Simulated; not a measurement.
In doubt: one-shot GW on d or f shells is unsure, so the values of those runs are not to be relied on.

Two G0W0 runs on InAgTe2 (I-42d).

```xyz
8
Lattice="-3.2336 3.2336 6.3166 3.2336 -3.2336 6.3166 3.2336 3.2336 -6.3166" Properties=species:S:1:pos:R:3 pbc="T T T"
In    0.0000    0.0000    6.3165
In    3.2336    0.0000    3.1583
Ag    0.0000    0.0000    0.0000
Ag    0.0000    3.2336    3.1583
Te    1.5722    1.6168    1.5791
Te    1.6168    4.8950   -1.5791
Te    1.6614    1.6168    7.8957
Te    1.6168   -1.6614    4.7374
```

Geometry: measured cell, ions relaxed with PBE. The runs that relaxed it are not among those shown. Spin-orbit coupling is left out unless a run names it. PAW set soft_2, made with PBE.

The first (start PBE, 2×2×2 mesh, 461 empty bands, screening to 84 eV; 1 × NVIDIA GB200 (shared by 2 runs) with 24 threads of Arm Neoverse V2, shared host) gave, on its mesh: starting gap 0.16 eV, G0W0 gap 0.55 eV, RPA ε∞ (mean) 1193.80, 3.6 s.

**Question.** The second changes files from default PAW to hard PAW and mesh from 2×2×2 to 4×4×4. What does it give?

It gave: starting gap 0.17 eV, G0W0 gap 0.60 eV, RPA ε∞ (mean) 148.01, 38 s. The G0W0 gap moves by +0.05 eV, +0.01 eV from the start and +0.03 eV from the correction. Σc changes by −0.34 eV at the valence top and +0.58 eV at the conduction bottom, and Σx − Vxc between them by −0.88 eV.

Limits: not at the basis limit; model gap, bands may invert with spin-orbit coupling; screening runs away on this mesh; d shell near the gap, gap tends to lie low; no spin-orbit coupling; coarse k mesh.

[Paths, hosts, dates, memory and timing lines, banners, echoed tables and standing remarks are left out of the program output.]

[Logs are printed without paths, hosts, clocks, repeated set-up lines and the standing remarks that a program may print on its own settings, such as how far it seeks lower states.]

[Runs of the session that timed out or met a known fault of the program may be left out.]

[Cells called generated may have been cut or substituted from an entry of the Crystallography Open Database or the Materials Project.]

[Hosts, paths, dates, database ids (printed as entryN), source tags and the programs' standing remarks are cut or masked in the printed files.]
